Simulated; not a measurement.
# Where Na_Mg puts its levels in the gap of MgO (Fm-3m)

Wanted: the transition levels of a substitutional impurity in MgO (Fm-3m), from a cell of 54 host atoms with 1 Mg taken out and 1 Na put in.

Calculated with an electronic-structure code; place-levels on r2SCAN runs: charge-transition levels and formation energies with image-charge correction and potential alignment at the atomic sites; PAW set soft_1.

**Measured values to reproduce.**

“Electronic structure of alkaline earth and post-transition metal oxides” (2009, arxiv:0908.1581) quotes from earlier work for MgO, rocksalt (bulk crystal): band gap (literature experimental gap) 7.83 eV [Literature value based on experiment; other listed experimental values range from 7.7 to …].

### Step 1. The starting structure

The cell holds 54 atoms: 26 Mg, 27 O and 1 Na. Cell: a = 8.925 Å, b = 8.925 Å, c = 8.925 Å, α = 60.0°, β = 60.0°, γ = 60.0°. It derives from MgO (space group Fm-3m). Nearest the centre at fractional (0.667, 0.667, 0.333): Na51 at 0.00 Å, O28 at 2.10 Å, O44 at 2.10 Å, O32 at 2.10 Å, O34 at 2.10 Å, O46 at 2.10 Å, O50 at 2.10 Å, Mg9 at 2.98 Å.

Known beforehand: the electronic dielectric constant, 3.24, and the static one, 10.37, from a response run on this crystal (DFPT, PBEsol) at that run's own cell.

The cell's shortest repeat is 8.9 Å.

### Step 2. The runs of each charge state

Levels follow from differences of total energies between charge states, each relaxed by itself.

Each atom starts 0.05 Å or so off its site in a random direction: a symmetric start keeps its symmetry, and would miss off-centre moves and Jahn–Teller distortions. Forces are taken at one point at (¼, ¼, ¼). The cell holds 1 electron more than the neutral one, with a uniform background that keeps it neutral on the whole.

The sampling was tested on the host first: at the k-points planned (1x1x1 shifted 0.25 0.25 0.25) its energy lies 0.020 eV an atom from the dense-mesh value, under the bound of 0.02 eV set for this test; that bounds the host's error, not the defect's.

One state's input; the others differ in charge, spin, start and seed, and in occupations where the table says so.

File qm1.relax/input.yaml:

```yaml
crystal:
  lattice:
    - [0.0, 6.31124291, 6.31124291]
    - [6.31124291, 0.0, 6.31124291]
    - [6.31124291, 6.31124291, 0.0]
  atoms:
    - { symbol: Mg, position: [0.0, 0.0, 0.0] }
    - { symbol: O, position: [0.16666667, 0.16666667, 0.16666667] }
[... 6 atom lines left out ...]
    - { symbol: Mg, position: [0.0, 0.33333333, 0.33333333] }
[... 3 atom lines left out ...]
    - { symbol: Mg, position: [0.0, 0.66666667, 0.0] }
[... 1 atom line left out ...]
    - { symbol: Mg, position: [0.0, 0.66666667, 0.33333333] }
[... 5 atom lines left out ...]
    - { symbol: Mg, position: [0.33333333, 0.0, 0.33333333] }
[... 6 atom lines left out ...]
    - { symbol: O, position: [0.5, 0.5, 0.5] }
[... 1 atom line left out ...]
    - { symbol: O, position: [0.5, 0.5, 0.83333333] }
[... 1 atom line left out ...]
    - { symbol: O, position: [0.5, 0.83333333, 0.16666667] }
    - { symbol: Mg, position: [0.33333333, 0.66666667, 0.33333333] }
    - { symbol: O, position: [0.5, 0.83333333, 0.5] }
    - { symbol: Mg, position: [0.33333333, 0.66666667, 0.66666667] }
[... 1 atom line left out ...]
    - { symbol: Mg, position: [0.66666667, 0.0, 0.0] }
[... 1 atom line left out ...]
    - { symbol: Mg, position: [0.66666667, 0.0, 0.33333333] }
[... 4 atom lines left out ...]
    - { symbol: O, position: [0.83333333, 0.5, 0.16666667] }
    - { symbol: Mg, position: [0.66666667, 0.33333333, 0.33333333] }
    - { symbol: O, position: [0.83333333, 0.5, 0.5] }
    - { symbol: Mg, position: [0.66666667, 0.33333333, 0.66666667] }
[... 1 atom line left out ...]
    - { symbol: Mg, position: [0.66666667, 0.66666667, 0.0] }
    - { symbol: O, position: [0.83333333, 0.83333333, 0.16666667] }
    - { symbol: Na, position: [0.66666667, 0.66666667, 0.33333333] }
[... 1 atom line left out ...]
    - { symbol: Mg, position: [0.66666667, 0.66666667, 0.66666667] }
    - { symbol: O, position: [0.83333333, 0.83333333, 0.83333333] }
  host:
    repeats: [3, 3, 3]
    atoms:
      - { symbol: Mg, position: [0.0, 0.0, 0.0] }
      - { symbol: O, position: [0.5, 0.5, 0.5] }
total_charge: -1
basis:
  ecutwfc: 500
  xc_grid: 2
hamiltonian:
  xc: r2scan
  pseudopotentials: { kind: paw, paw: { folder: soft_1 } }
kpoints:
  mp_grid: { grid: [1, 1, 1], shift: [0.25, 0.25, 0.25] }
scf:
  occupations: { method: fixed }
  max_iter: 100
output:
  forces: true
  charged_corrections:
    epsilon: 3.24
    static_epsilon: 10.37
    defect_position: [0.666667, 0.666667, 0.333333]
relax:
  f_tol: 0.02
  max_steps: 80
  random_displacement: { amplitude: 0.05, seed: 9254 }
checkpoint:
  write: "../qm1.relax.run"
  compress: false
  write_wavefunctions: true
  write_every: 100000
```

Command:

```console
dft run input.yaml --threads 4 --pin off --max-ram 7536MiB --backend cpu --events-out ev --progress --plain --runs-dir out
```

The relaxed structure is kept and the sampling changed to a 2×2×2 shifted mesh.

The run of this state that the levels use, under r2SCAN:

File qm1.point/input.yaml:

```yaml
crystal:
  checkpoint: "../qm1.relax.run"
  host: checkpoint
total_charge: -1
basis:
  ecutwfc: 500
  xc_grid: 2
hamiltonian:
  xc: r2scan
  pseudopotentials: { kind: paw, paw: { folder: soft_1 } }
kpoints:
  mp_grid: { grid: [2, 2, 2], shift: [0.5, 0.5, 0.5] }
scf:
  occupations: { method: fermi_dirac, width: 0.01 }
  max_iter: 100
output:
  forces: true
  eigenvalues: true
  charged_corrections:
    epsilon: 3.24
    static_epsilon: 10.37
    defect_position: [0.666667, 0.666667, 0.333333]
  eigenstates: { localisation: true }
  populations: true
  band_densities: [{ bands: [v1, v1] }, { bands: [c1, c1] }]
  write_density: true
  write_potential: true
  volumetric_format: npy
checkpoint:
  read: "../qm1.relax.run"
  write: "../qm1.point.run"
  compress: false
  write_wavefunctions: false
  write_every: 100000
```

Relaxations under r2SCAN at one point at (¼, ¼, ¼); times on 4 threads of Intel Xeon Platinum 8375C at 2.90GHz (Ice Lake), shared host:

```
charge  moment (μB)  occupations        outcome  steps  largest displacement against the far atoms (Å)     time
    −1            0        fixed      converged      5                                            0.10     41 s
     0            1        fixed      converged      6                                            0.10  2.3 min
    +1            0        fixed  not converged      -                                               -     70 s
    +1            0  fermi-dirac      converged      5                                            0.10     76 s
    +1            2        fixed      converged      5                                            0.10  2.4 min
```

Single points under r2SCAN at a 2×2×2 shifted mesh; times on 4 threads of Intel Xeon Platinum 8375C at 2.90GHz (Ice Lake), shared host:

```
charge  moment (μB)  occupations    outcome     time
    −1            0  fermi-dirac  converged     46 s
     0            1  fermi-dirac  converged  2.3 min
    +1            0  fermi-dirac  converged     50 s
    +1            2  fermi-dirac  converged    3 min
```

Distances (Å) from Na51 to the nearest atoms after relaxation with r2SCAN:

```
charge  moment (μB)      1.      2.      3.      4.      5.      6.
    −1            0  O 2.21  O 2.21  O 2.21  O 2.21  O 2.21  O 2.21
     0            1  O 2.21  O 2.21  O 2.21  O 2.21  O 2.21  O 2.21
    +1            0  O 2.21  O 2.21  O 2.21  O 2.21  O 2.21  O 2.21
    +1            2  O 2.21  O 2.21  O 2.21  O 2.21  O 2.21  O 2.21
```

### Step 3. Levels against the band edges, r2SCAN

A charged cell interacts with its images and the background, and its potential has another zero than the host's. place-levels removes the first by a point-charge model, screened by the static dielectric constant since the ions have relaxed around the charge, and the second by comparing potentials at atoms far from the defect.

The host is a run of the defect-free crystal in the same cutoffs, grids and k-points, so that basis and sampling errors cancel in part in the differences. The host is run in a cell of 2 atoms on a matching mesh. Its band edges are searched through the zone by a band path, so the gap is smaller than, or equal to, that on the mesh. Chemical potentials are energies per atom of Mg (hcp) and Na (bcc), run with the same functional and cutoff.

File levels.point.yaml:

```yaml
host:
  run: host.point.run
states: [qm1.point.run, q0_M1.point.run, qp1.point.run, qp1_M2.point.run]
geometry_from:
  qm1.point.run: qm1.relax.run
  q0_M1.point.run: q0_M1.relax.run
  qp1.point.run: qp1.relax_smeared.run
  qp1_M2.point.run: qp1_M2.relax.run
chemical_potentials:
  Mg:
    energy: -1926.407918
    dataset: "<sha256 of the dataset>"
  Na:
    energy: -1488.616329
    dataset: <sha256 of the dataset>
epsilon: 3.24
static_epsilon: 10.37
vertical:
  - { from: qm1.point.run, to: qm1.point_neutral.run }
  - { from: qp1.point.run, to: qp1.point_neutral.run }
  - { from: qp1_M2.point.run, to: qp1_M2.point_neutral.run }
```

Command:

```console
dft place-levels levels.point.yaml -- --threads 4 --pin off --max-ram 7536MiB
```

Numbers of over 12 decimals in the logs are rounded to 6 here.

What it wrote:

```text
[... repeated set-up lines and file paths are left out, and long positions are rounded to six places ...]
(+1/0) 0.000 eV above the valence edge (-0.206 eV without the band-filling correction), 5.678 eV under the conduction edge
(0/-1) 0.202 eV above the valence edge, 5.476 eV under the conduction edge
formation energy of charge +1: +4.947 eV with the Fermi level at the valence edge
formation energy of charge 0: +4.947 eV with the Fermi level at the valence edge
formation energy of charge -1: +5.150 eV with the Fermi level at the valence edge
vertical -1 to 0: no energy, since no alignment is typed
  the change from vertical[0].from (qm1.point.run) to vertical[0].to (qm1.point_neutral.run): by its potential at epsilon 3.24 it stands at 0.667 0.666 0.334, with an rms radius of about 4.3 Å (2.5 2.5 2.5 Å across the planes of the cell's vectors); [...]
vertical +1 to 0: no energy, since no alignment is typed
  the change from vertical[1].from (qp1.point.run) to vertical[1].to (qp1.point_neutral.run): by its potential at epsilon 3.24 it stands at 0.667 0.668 0.334, with an rms radius of about 5.3 Å (3.1 3.1 3.1 Å across the planes of the cell's vectors); [...]
vertical +1 to 0: no energy, since no alignment is typed
  the change from vertical[2].from (qp1_M2.point.run) to vertical[2].to (qp1_M2.point_neutral.run): by its potential at epsilon 3.24 it stands at 0.665 0.668 0.334, with an rms radius of about 4.7 Å (2.7 2.7 2.7 Å across the planes of the cell's vectors); [...]
  edges by r2scan, gap 5.678 eV; the host is sampled to repeats of 17.85 Å
  the defect's cells are sampled to repeats of 17.85 Å, like sampling
  charge +1: -67019.4487 eV with its correction of -0.048 eV, at epsilon 10.37, aligned at sites: -0.3005 eV, mean over 21 atomic sites at or beyond 4.46 Å from the defect at [0.6667, 0.6667, 0.3333], with +0.000000 for the charge's moments and without [...]
  states[2] (qp1.point.run): levels filled in part (TS 0.019 eV): its energy is of no whole electron's
  charge 0: +0.000 eV for its dipole among its images, +0.000 omitted
  states[1] (q0_M1.point.run): levels filled in part (TS 0.005 eV): its energy is of no whole electron's
  charge -1: -67004.0839 eV with its correction of +0.324 eV, at epsilon 10.37, aligned at sites: -0.0723 eV, mean over 21 atomic sites at or beyond 4.46 Å from the defect at [0.6667, 0.6667, 0.3333], with -0.000000 for the charge's moments and without [...]
  charge +1: states[3] (qp1_M2.point.run) stands 0.003 eV higher, with a moment of 2.00 μB against 0.00
  states[3] (qp1_M2.point.run): levels filled in part (TS 0.011 eV): its energy is of no whole electron's
  of states[2] (qp1.point.run): how wide its charge is, is not read beside other atoms or cores, and a band state would take no correction. [...]
  of states[1] (q0_M1.point.run): its alignment with the host at atomic sites is doubtful: the cell is too small to show whether the defect's potential has decayed: take a larger one; [...]
  of states[0] (qm1.point.run): it parts from the run at its places by a charge that spreads by about 2.5 Å along one vector (1.3 Å or more is wide), by its potential at epsilon 3.24, taken for that of held ions (one typed too small widens it), where the cell [...]
  of states[3] (qp1_M2.point.run): it parts from the run at its places by a charge that spreads by about 2.7 Å along one vector (1.3 Å or more is wide), by its potential at epsilon 3.24, taken for that of held ions (one typed too small widens it), where the [...]
  of vertical[0].from (qm1.point.run): it parts from the run at its places by a charge that spreads by about 2.5 Å along one vector (1.3 Å or more is wide), by its potential at epsilon 3.24, taken for that of held ions (one typed too small widens it), where [...]
  vertical[0].to (qm1.point_neutral.run): levels filled in part (TS 0.007 eV): its energy is of no whole electron's
  of vertical[0].to (qm1.point_neutral.run): its moments are held at its close (magnetization.spin_locking), by a field of 0.015 eV a Bohr magneton, and its energy and levels are of the state that this holds: a run that lets them go can end lower; [...]
  vertical[1].from (qp1.point.run): levels filled in part (TS 0.019 eV): its energy is of no whole electron's
  of vertical[1].from (qp1.point.run): it parts from the run at its places by a charge that spreads by about 3.1 Å along one vector (1.3 Å or more is wide), by its potential at epsilon 3.24, taken for that of held ions (one typed too small widens it), where [...]
  vertical[1].to (qp1.point_neutral.run): levels filled in part (TS 0.006 eV): its energy is of no whole electron's
  of vertical[1].to (qp1.point_neutral.run): its moments are held at its close (magnetization.spin_locking), by a field of 0.005 eV a Bohr magneton, and its energy and levels are of the state that this holds: a run that lets them go can end lower; [...]
  vertical[2].from (qp1_M2.point.run): levels filled in part (TS 0.011 eV): its energy is of no whole electron's
  of vertical[2].from (qp1_M2.point.run): stability_check_not_made; [...]
  vertical[2].to (qp1_M2.point_neutral.run): levels filled in part (TS 0.005 eV): its energy is of no whole electron's
  of vertical[2].to (qp1_M2.point_neutral.run): its moments are held at its close (magnetization.spin_locking), by a field of 0.002 eV a Bohr magneton, and its energy and levels are of the state that this holds: a run that lets them go can end lower; [...]
```

Wall time 0.54 s (4 threads of Intel Xeon Platinum 8375C at 2.90GHz (Ice Lake), shared host).

Levels between the charges placed, in eV above the valence top:

```
        gap (eV)  (+1/0)  (0/−1)
r2SCAN      5.68    0.00    0.20
```

Corrections by state:

```
charge  moment (μB)  image terms and alignment (eV)  band filling (eV)  ε used  over the lowest of its charge, as the program ranks them, band filling apart (eV)
    +1          0.0                          -0.048             -0.206   10.37                                                                              0.000
     0          1.0                           0.000                  -       -                                                                              0.000
    −1          0.0                           0.324                  -   10.37                                                                              0.000
    +1          2.0                          -0.036                  -   10.37                                                                              0.003
```

The charged structures listed were also run neutral, and place-levels reads from each pair, by the potential or the spins, how wide the charge is by which they differ; that can be the carrier of either run.

```
charge  rms radius (Å)  spread where it is widest against the cell (Å)  wide from (Å)  reading
    +1             5.3                                            3.07           1.26     wide
    −1             4.3                                            2.50           1.26     wide
```

The neutral runs of these pairs need not share the spin of the lowest neutral state, and very wide values only mean spread over the cell.

From the program's caveats on the states, each cut to its opening words:

- charge +1: how wide its charge is, is not read beside other atoms or cores, and a band state would take no correction
- charge +1: a band-filling correction moves a carrier to the host's band edge, which changes its energy by -0.206 eV
- charge +1, 0 (1 μB), −1, +1 (2 μB): its alignment with the host at atomic sites is doubtful: the cell is too small to show whether the defect's potential has decayed: take a larger one
- charge 0 (1 μB): its moments are held at its close (magnetization.spin_locking), by a field of 0.010 eV a Bohr magneton, and its energy and levels are of the state that this [...]
- charge 0 (1 μB), +1 (2 μB): flagged: stability check not made
- charge −1: it parts from the run at its places by a charge that spreads by about 2.5 Å along one vector (1.3 Å or more is wide), by its potential at epsilon 3.24, taken [...]
- charge +1 (2 μB): it parts from the run at its places by a charge that spreads by about 2.7 Å along one vector (1.3 Å or more is wide), by its potential at epsilon 3.24, taken [...]

The host's formation energy from the elements is -2.963 eV per atom; it sets how far the chemical potentials can move.

Limit set by the element alone; other compounds of these elements are not counted. Chemical potentials from the elements' reference states: Mg 0.00 eV, O -5.93 eV, Na 0.00 eV. Formation energies (Mg-rich), with the Fermi level at the valence top and at the conduction bottom (gap 5.68 eV):

```
charge  at valence top (eV)  at conduction bottom (eV)  correction included (eV)
    +1                 4.95                      10.63                     -0.25
     0                 4.95                       4.95                      0.00
    −1                 5.15                      -0.53                      0.32
```

```tsv
Fermi level (eV)	lowest formation energy (eV)
0.00	4.95
0.52	4.63
1.03	4.12
1.55	3.60
2.06	3.09
2.58	2.57
3.10	2.05
3.61	1.53
4.13	1.02
4.65	0.50
5.16	-0.01
5.68	-0.53
```

Limit set by the element alone; other compounds of these elements are not counted. Chemical potentials from the elements' reference states: O 0.00 eV, Mg -5.93 eV, Na 0.00 eV. Formation energy by charge state (O-rich; gap 5.68 eV):

```
charge  at valence top (eV)  at conduction bottom (eV)  correction included (eV)
    +1                -0.98                       4.70                     -0.25
     0                -0.98                      -0.98                      0.00
    −1                -0.78                      -6.45                      0.32
```

Fermi level (eV), lowest formation energy (eV) and a bar from the least value:
```
     0.00      -0.98 ##############################
     0.52      -1.29 ############################
     1.03      -1.81 #########################
     1.55      -2.32 #######################
     2.06      -2.84 ####################
     2.58      -3.35 #################
     3.10      -3.87 ##############
     3.61      -4.39 ###########
     4.13      -4.91 ########
     4.65      -5.42 ######
     5.16      -5.94 ###
     5.68      -6.45
```

### Step 4. Summary of results

| Property | Result |
| --- | --- |
| gap of the host | 5.68 eV (r2SCAN) |
| level (plus 1/0) | 0.00 eV above the valence top (-0.21 eV above the valence top without the band-filling term) |
| level (0/minus 1) | 0.20 eV above the valence top |
| lowest of the charges placed, just above the valence top (0.02 eV) | 0 |
| lowest of the charges placed, just below the conduction bottom (0.02 eV) | −1 |
| lowest formation energy at mid-gap of the charges run, Mg-rich | 2.31 eV |
| lowest formation energy at mid-gap of the charges run, O-rich | -3.61 eV |

What this shows: Of the charges placed (−1, 0 and +1), the lowest changes at 0.20 eV (0/−1) above the valence top, in a gap of 5.68 eV. (0/−1) lies nearer to a band edge than the share of the finite-size correction in it (0.32 eV), and that correction holds for a localised charge alone. Charges below −1 were not placed, so these runs say nothing of levels that involve them. States placed: +1 at 0 μB and 2 μB; 0 at 1 μB; −1 at 0 μB. Other spin states or structures, where not listed, weren't placed. The program finds carriers beyond a band edge of the host and adds a band-filling term at charge +1 (-0.21 eV); steps to such a charge show no bound level, and a defect level inside a band would be read the same way. Na is taken at its element; compounds, which aren't counted here, bound the chemical potentials and would shift these formation energies. The lowest formation energy (O-rich) is negative across the gap, so the defect would form by itself: these chemical potentials lie beyond what competing compounds allow, or the host is unstable against it. The program doubts the alignment of potentials for at least one state, a sign that the cell is small. What this leaves open: the images are only 8.9 Å apart; r2SCAN makes the gap too small and tends to spread out bound carriers; where a gas molecule sets a chemical potential or the host's formation energy, its binding is uncorrected.

Comparison with the measured values:

| quantity | measured | r2SCAN |
| --- | --- | --- |
| band gap (least gap of the host) (eV) | 7.83 | 5.68 (-2.15 eV) |

Measured values from arxiv:0908.1581 (2009).

How well it matches: The band gap is off by -2.15 eV: a clear miss. Local and semilocal functionals usually give gaps below the measured ones. Zero-point and thermal motion shift the measured gap.

[Logs are printed without paths, hosts, clocks, repeated set-up lines and the standing remarks that a program may print on its own settings, such as how far it seeks lower states.]

[Hosts, paths, dates, database ids (printed as entryN), source tags and the programs' standing remarks are cut or masked in the printed files.]

[Where a table of states has a column of steps, it counts the stored structures, which are thinned; the runs took as many ionic steps or more.]

[A defect's name tells the site on which it was built; relaxed atoms can leave that site.]

[For some hosts the program warned that the k-mesh of the response run may be too coarse for force constants and the static dielectric constant; such warnings are not shown here.]
